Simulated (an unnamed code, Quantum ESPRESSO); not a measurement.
# HoAl3 (Pm-3m): what goes wrong in a phonon run

Wanted: the program's answer to mistakes in the inputs for HoAl3 (Pm-3m).

Program: Quantum ESPRESSO 7.5. Level of theory: DFT PBEsol, scalar-relativistic, plane waves, PseudoDojo norm-conserving, 4f in core pseudopotentials. Results are calculated unless marked as measured.

### 1. The starting structure

The structure is cubic, space group Pm-3m (No. 221). Conventional cell: a = 4.193 Å, b = 4.193 Å, c = 4.193 Å, α = 90.00°, β = 90.00°, γ = 90.00°. Nearest to Ho lie 12 Al at 2.97 Å. Al has 4 Ho at 2.97 Å and 8 Al at 2.97 Å nearest. Farther neighbours are not listed.

As a file:

```
Ho Al
1.0
     4.19322    0.00000    0.00000
     0.00000    4.19322    0.00000
     0.00000    0.00000    4.19322
Ho Al
1 3
Cartesian
  0.0000 0.0000 0.0000
  0.0000 2.0966 2.0966
  2.0966 2.0966 0.0000
  2.0966 0.0000 2.0966
```

### 2. Self-consistent run for the response

The response is built on this ground state, so it is converged far tighter than an energy would need. Occupations are smeared.

The input, scf.in:

```
 &control
    calculation='scf',
    prefix='x',
    outdir='./tmp',
    pseudo_dir='./pseudo',
    tprnfor=.true.,
    tstress=.true.,
 /
 &system
    ibrav=1,
    celldm(1)=7.92403494,
    nat=4,
    ntyp=2,
    ecutwfc=42.0,
    input_dft='pbesol',
    occupations='smearing',
    smearing='mv',
    degauss=0.02,
 /
 &electrons
    conv_thr=1.0d-12,
    mixing_beta=0.7,
    electron_maxstep=100,
 /
ATOMIC_SPECIES
 Ho    164.9303  Ho.upf
 Al     26.9815  Al.upf
ATOMIC_POSITIONS crystal
 Ho     0.000000000   0.000000000   0.000000000
 Al     0.000000000   0.500000000   0.500000000
 Al     0.500000000   0.500000000   0.000000000
 Al     0.500000000   0.000000000   0.500000000
K_POINTS automatic
 8 8 8 0 0 0
```

On the command line:

```sh
$ OMP_NUM_THREADS=1 mpirun -n 4 pw.x -nk 4 -in scf.in > scf.out
```

What it wrote:

```text
[banners, grids, parts of the stress and lines that vanish by symmetry left out]
Program PWSCF v.7.5
     IMPORTANT: XC functional enforced from input :
     Exchange-correlation= PBESOL
                           (   1   4  10   8   0   0   0)
[...]
kinetic-energy cutoff     =      42.0000  Ry
     charge density cutoff     =     168.0000  Ry
     scf convergence threshold =      1.0E-12
[...]
Exchange-correlation= PBESOL
                           (   1   4  10   8   0   0   0)
[...]
48 Sym. Ops., with inversion, found
[...]
number of k points=    35  Marzari-Vanderbilt smearing, width (Ry)=  0.0200
[...]
End of self-consistent calculation
[...]
the Fermi energy is     9.5140 ev
!    total energy              =    -102.14775862 Ry
[...]
convergence has been achieved in  12 iterations
[...]
atom    1 type  1   force =     0.00000000    0.00000000    0.00000000
     atom    2 type  2   force =     0.00000000    0.00000000    0.00000000
     atom    3 type  2   force =     0.00000000    0.00000000    0.00000000
     atom    4 type  2   force =     0.00000000    0.00000000    0.00000000
     Total force =     0.000000     Total SCF correction =     0.000000
[...]
total   stress  (Ry/bohr**3)                   (kbar)     P=       -0.27
[...]
XML data file, charge density, pseudopotentials, collected wavefunctions

   JOB DONE.
```

The job ended after 7.6 s (4 MPI ranks of Arm Neoverse V2, shared host; 30 s of CPU time).

This step gave:

```yaml
volume_per_atom: 18.43 Å³
pressure: -0.02700 GPa
gap_on_the_k_mesh: 0 eV
```

The cell stands at -0.027 GPa, close enough for phonons.

### 3. Linear response at Γ

At q = 0 one unit cell holds all displacements; symmetry groups them into irreducible representations that are solved one by one. With smeared occupations no response to a homogeneous field can be asked.

The input, ph.in:

```
phonons
 &inputph
    prefix='x',
    outdir='./tmp',
    fildyn='g.dyn',
    tr2_ph=1.0d-18,
    alpha_mix(1)=0.4,
    nmix_ph=8,
 /
0.000000000 0.000000000 0.000000000
```

On the command line:

```sh
$ OMP_NUM_THREADS=1 mpirun -n 4 ph.x -nk 4 -in ph.in > ph.out
```

What it wrote:

```text
[banners, grids, parts of the stress and lines that vanish by symmetry left out]
[banner, memory and clock lines left out]
Program PHONON v.7.5

     ./tmp/x.save/

     IMPORTANT: XC functional enforced from input :
     Exchange-correlation= PBESOL
                           (   1   4  10   8   0   0   0)
     Any further DFT definition will be discarded
     Please, verify this is what you really want

     G-vector sticks info

     Reading collected, re-writing distributed wavefunctions in ./tmp/

     Number and degeneracy of irreps per q-point
       N         xq(1)         xq(2)         xq(3)   N irreps
       1   0.000000000   0.000000000   0.000000000       4
        3   3   3   3

     Calculation of q =    0.0000000   0.0000000   0.0000000

     phonons

     bravais-lattice index     =            1
     lattice parameter (alat)  =       7.9240  a.u.
     unit-cell volume          =     497.5528 (a.u.)^3
     number of atoms/cell      =            4
     number of atomic types    =            2
     kinetic-energy cut-off    =      42.0000  Ry
     charge density cut-off    =     168.0000  Ry
     convergence threshold     =      1.0E-18
     beta                      =       0.4000
     number of iterations used =            8
     Exchange-correlation= PBESOL
                           (   1   4  10   8   0   0   0)

     celldm(1)=    7.92403  celldm(2)=    0.00000  celldm(3)=    0.00000
     celldm(4)=    0.00000  celldm(5)=    0.00000  celldm(6)=    0.00000

     crystal axes: (cart. coord. in units of alat)
               a(1) = (  1.0000  0.0000  0.0000 )
               a(2) = (  0.0000  1.0000  0.0000 )
               a(3) = (  0.0000  0.0000  1.0000 )

     reciprocal axes: (cart. coord. in units 2 pi/alat)
               b(1) = (  1.0000  0.0000  0.0000 )
               b(2) = (  0.0000  1.0000  0.0000 )
               b(3) = (  0.0000  0.0000  1.0000 )

     Atoms inside the unit cell:

     Cartesian axes

     site n.  atom      mass           positions (alat units)
        1  Ho    164.9303   tau(    1) = (    0.00000    0.00000    0.00000  )
        2  Al     26.9815   tau(    2) = (    0.00000    0.50000    0.50000  )
        3  Al     26.9815   tau(    3) = (    0.50000    0.50000    0.00000  )
        4  Al     26.9815   tau(    4) = (    0.50000    0.00000    0.50000  )

     Computing dynamical matrix for
                    q = (   0.0000000   0.0000000   0.0000000 )

     49 Sym.Ops. (with q -> -q+G )

     G cutoff =  267.2036  (  18325 G-vectors)     FFT grid: ( 36, 36, 36)

     number of k points=    35  Marzari-Vanderbilt smearing, width (Ry)=  0.0200
                       cart. coord. in units 2pi/alat
        k(    1) = (   0.0000000   0.0000000   0.0000000), wk =   0.0039062
        k(    2) = (   0.0000000   0.0000000   0.1250000), wk =   0.0234375
        k(    3) = (   0.0000000   0.0000000   0.2500000), wk =   0.0234375
        [... further k-points left out ...]

     PseudoPot. # 1 for Ho read from file:
     ./pseudo/Ho.upf
     Pseudo is Norm-conserving + core correction, Zval = 11.0
     Using radial grid of 1866 points,  7 beta functions with:
                l(1) =   0
                l(2) =   0
                l(3) =   1
                l(4) =   1
                l(5) =   2
                l(6) =   2
                l(7) =   3

     PseudoPot. # 2 for Al read from file:
     ./pseudo/Al.upf
     Pseudo is Norm-conserving + core correction, Zval =  3.0
     Using radial grid of 1876 points,  6 beta functions with:
                l(1) =   0
                l(2) =   0
                l(3) =   1
                l(4) =   1
                l(5) =   2
                l(6) =   2

     Mode symmetry, O_h (m-3m)  point group:

     Atomic displacements:
     There are    4 irreducible representations

     Representation     1      3 modes -  To be done

     Representation     2      3 modes -  To be done

     Representation     3      3 modes -  To be done

     Representation     4      3 modes -  To be done

     Alpha used in Ewald sum =   1.6000

     Representation #   1 modes #   1   2   3

     Self-consistent Calculation
      thresh= 1.000E-02 alpha_mix =  0.400 |ddv_scf|^2 =  4.602E-08
      thresh= 2.145E-05 alpha_mix =  0.400 |ddv_scf|^2 =  3.321E-10
      thresh= 1.822E-06 alpha_mix =  0.400 |ddv_scf|^2 =  1.051E-10
      thresh= 1.025E-06 alpha_mix =  0.400 |ddv_scf|^2 =  1.465E-12
      thresh= 1.210E-07 alpha_mix =  0.400 |ddv_scf|^2 =  4.145E-14
      thresh= 2.036E-08 alpha_mix =  0.400 |ddv_scf|^2 =  1.022E-15
      thresh= 3.198E-09 alpha_mix =  0.400 |ddv_scf|^2 =  1.181E-16
      thresh= 1.087E-09 alpha_mix =  0.400 |ddv_scf|^2 =  1.675E-18
      thresh= 1.294E-10 alpha_mix =  0.400 |ddv_scf|^2 =  1.118E-20

     End of self-consistent calculation

     Convergence has been achieved

     Representation #   2 modes #   4   5   6

     Self-consistent Calculation
      thresh= 1.000E-02 alpha_mix =  0.400 |ddv_scf|^2 =  4.871E-08
      thresh= 2.207E-05 alpha_mix =  0.400 |ddv_scf|^2 =  4.051E-10
      thresh= 2.013E-06 alpha_mix =  0.400 |ddv_scf|^2 =  1.126E-10
      thresh= 1.061E-06 alpha_mix =  0.400 |ddv_scf|^2 =  5.586E-12
      thresh= 2.363E-07 alpha_mix =  0.400 |ddv_scf|^2 =  1.016E-14
[...]
End of self-consistent calculation

     Convergence has been achieved

     Representation #   3 modes #   7   8   9

     Self-consistent Calculation
[...]
End of self-consistent calculation

     Convergence has been achieved

     Representation #   4 modes #  10  11  12

     Self-consistent Calculation
[...]
thresh= 3.820E-06 alpha_mix =  0.400 |ddv_scf|^2 =  3.792E-10
      thresh= 1.947E-06 alpha_mix =  0.400 |ddv_scf|^2 =  1.751E-11
      thresh= 4.185E-07 alpha_mix =  0.400 |ddv_scf|^2 =  2.856E-13
      thresh= 5.344E-08 alpha_mix =  0.400 |ddv_scf|^2 =  5.772E-15
      thresh= 7.598E-09 alpha_mix =  0.400 |ddv_scf|^2 =  1.398E-16
      thresh= 1.183E-09 alpha_mix =  0.400 |ddv_scf|^2 =  8.520E-18
      thresh= 2.919E-10 alpha_mix =  0.400 |ddv_scf|^2 =  1.035E-20

     End of self-consistent calculation

     Convergence has been achieved

     Number of q in the star =    1
     List of q in the star:
          1   0.000000000   0.000000000   0.000000000

     Diagonalizing the dynamical matrix

     q = (    0.000000000   0.000000000   0.000000000 )

 **************************************************************************
     freq (    1) =      -0.111202 [THz] =      -3.709313 [cm-1]
     freq (    2) =      -0.111202 [THz] =      -3.709313 [cm-1]
     freq (    3) =      -0.111202 [THz] =      -3.709313 [cm-1]
     freq (    4) =       5.476256 [THz] =     182.668222 [cm-1]
     freq (    5) =       5.476256 [THz] =     182.668222 [cm-1]
     freq (    6) =       5.476256 [THz] =     182.668222 [cm-1]
     freq (    7) =       7.634293 [THz] =     254.652616 [cm-1]
     freq (    8) =       7.634293 [THz] =     254.652616 [cm-1]
     freq (    9) =       7.634293 [THz] =     254.652616 [cm-1]
     freq (   10) =       8.562640 [THz] =     285.618928 [cm-1]
     freq (   11) =       8.562640 [THz] =     285.618928 [cm-1]
     freq (   12) =       8.562640 [THz] =     285.618928 [cm-1]
 **************************************************************************

     Mode symmetry, O_h (m-3m)  point group:

     freq (   1-   3) =         -3.7  [cm-1]   --> T_1u G_15  G_4- I
     freq (   4-   6) =        182.7  [cm-1]   --> T_1u G_15  G_4- I
     freq (   7-   9) =        254.7  [cm-1]   --> T_2u G_25  G_5-
     freq (  10-  12) =        285.6  [cm-1]   --> T_1u G_15  G_4- I
```

Elapsed: 2.4 min, on 4 MPI ranks.

Read from the output:

```yaml
largest_acoustic_frequency_at_the_zone_centre_before_the_sum_rule: -3.71 cm⁻¹
highest_optical_zone_centre_mode_no_lo_to_term: 285.6 cm⁻¹
lowest_optical_zone_centre_mode: 182.7 cm⁻¹
```

The acoustic modes at Γ come out as far as 3.7 cm⁻¹ from zero, where they should vanish, a small numerical error.

### 4. Linear response at Γ: a needlessly tight threshold

It starts from a fresh copy of the ground state of step 2.

The input, ph.in:

```
phonons
 &inputph
    prefix='x',
    outdir='./tmp',
    fildyn='b.dyn',
    tr2_ph=1.0d-30,
    alpha_mix(1)=0.4,
    nmix_ph=8,
    niter_ph=50,
 /
0.000000000 0.000000000 0.000000000
```

What it wrote:

```text
[banners, grids, parts of the stress and lines that vanish by symmetry left out]
[banner, memory and clock lines left out]
Program PHONON v.7.5

[...]
Exchange-correlation= PBESOL
                           (   1   4  10   8   0   0   0)
[...]
kinetic-energy cut-off    =      42.0000  Ry
     charge density cut-off    =     168.0000  Ry
     convergence threshold     =      1.0E-30
[...]
Exchange-correlation= PBESOL
                           (   1   4  10   8   0   0   0)
[...]
q = (   0.0000000   0.0000000   0.0000000 )
     49 Sym.Ops. (with q -> -q+G )
     G cutoff =  267.2036  (  18325 G-vectors)     FFT grid: ( 36, 36, 36)
     number of k points=    35  Marzari-Vanderbilt smearing, width (Ry)=  0.0200
[...]
Mode symmetry, O_h (m-3m)  point group:
[...]
Representation #   1 modes #   1   2   3
[...]
End of self-consistent calculation
     Convergence has been achieved
     Representation #   2 modes #   4   5   6
[...]
End of self-consistent calculation
     Convergence has been achieved
     Representation #   3 modes #   7   8   9
[...]
End of self-consistent calculation
     Convergence has been achieved
     Representation #   4 modes #  10  11  12
[...]
thresh= 1.183E-09 alpha_mix =  0.400 |ddv_scf|^2 =  8.520E-18
      thresh= 2.919E-10 alpha_mix =  0.400 |ddv_scf|^2 =  1.035E-20
```

Run time: 4 min. Hardware: 4 MPI ranks.

The run was cut off at its time limit.

The fault: a needlessly tight threshold.

The extra iterations cost time; the tr2_ph of the sound run is enough.

### 5. Results

| Quantity | Value |
| --- | --- |
| A needlessly tight threshold (ph.x) | cut off at the time limit |

In words: With a needlessly tight threshold the run met its time limit without a result.

[Host names and launcher messages were left out of these logs when they were recorded.]

[Logs are printed without paths, hosts, clocks, repeated set-up lines and the standing remarks that a program may print on its own settings, such as how far it seeks lower states.]

[Hosts, paths, dates, database ids (printed as entryN), source tags and the programs' standing remarks are cut or masked in the printed files.]
